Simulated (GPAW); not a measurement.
NaF (Villiaumite), treated twice.

```cif
data_structure
_symmetry_space_group_name_H-M 'P 1'
_symmetry_Int_Tables_number 1
_cell_length_a 3.2810
_cell_length_b 3.2810
_cell_length_c 3.2810
_cell_angle_alpha 60.000
_cell_angle_beta 60.000
_cell_angle_gamma 60.000
_cell_volume 24.97
loop_
_atom_site_label
_atom_site_type_symbol
_atom_site_fract_x
_atom_site_fract_y
_atom_site_fract_z
_atom_site_occupancy
Na1 Na 0.00000 0.00000 0.00000 1
F2 F 0.50000 0.50000 0.50000 1
```

The cell and positions come from the Crystallography Open Database and are kept as given unless a step says otherwise.

The first (GPAW, G0W0 on PBE, PAW, 6×6×6 mesh, 104 bands, screening to 150 eV, Godby-Needs plasmon pole) moved the gap on the mesh from 6.31 eV to 10.42 eV.

**Question.** What gap does the second give (GPAW, G0W0 on PBE, extrapolated in the cutoff, PAW, 6×6×6 mesh, screening to 250 eV, Godby-Needs plasmon pole)?

10.71 eV, that is +0.29 eV from the first. 

These stock PAW sets were not made for GW.

In the G0W0, extrapolated in the cutoff run levels were corrected at 1 k point alone, so a gap called «on the mesh» is the least over those, and an edge elsewhere would be missed.

Measured cost of this study's runs, whether or not they are used above (GPAW, PBE, NaF, 2 atoms, cutoff 600 eV), all on 4 MPI ranks of Arm Neoverse V2, shared host:

| run | k-mesh | bands | screening cutoff | frequencies | wall time |
| --- | --- | --- | --- | --- | --- |
| SCF | 8×8×8 | – | – | – | 4.4 s |
| states at fixed density | 6×6×6 | 234 | – | – | 6.3 s |
| G0W0 | 6×6×6 | 104 | 150 eV | plasmon pole | 40 s |
| G0W0 | 6×6×6 | – | 250 eV | plasmon pole | 4 min |

Each time is that of one step. Some steps read the files of earlier runs, which need not all be listed here.

[Paths, hosts, dates, memory and timing lines, banners, echoed tables and standing remarks are left out of the program output.]

[Logs are printed without paths, hosts, clocks, repeated set-up lines and the standing remarks that a program may print on its own settings, such as how far it seeks lower states.]

[Runs of the session that timed out or met a known fault of the program may be left out.]

[Hosts, paths, dates, database ids (printed as entryN), source tags and the programs' standing remarks are cut or masked in the printed files.]
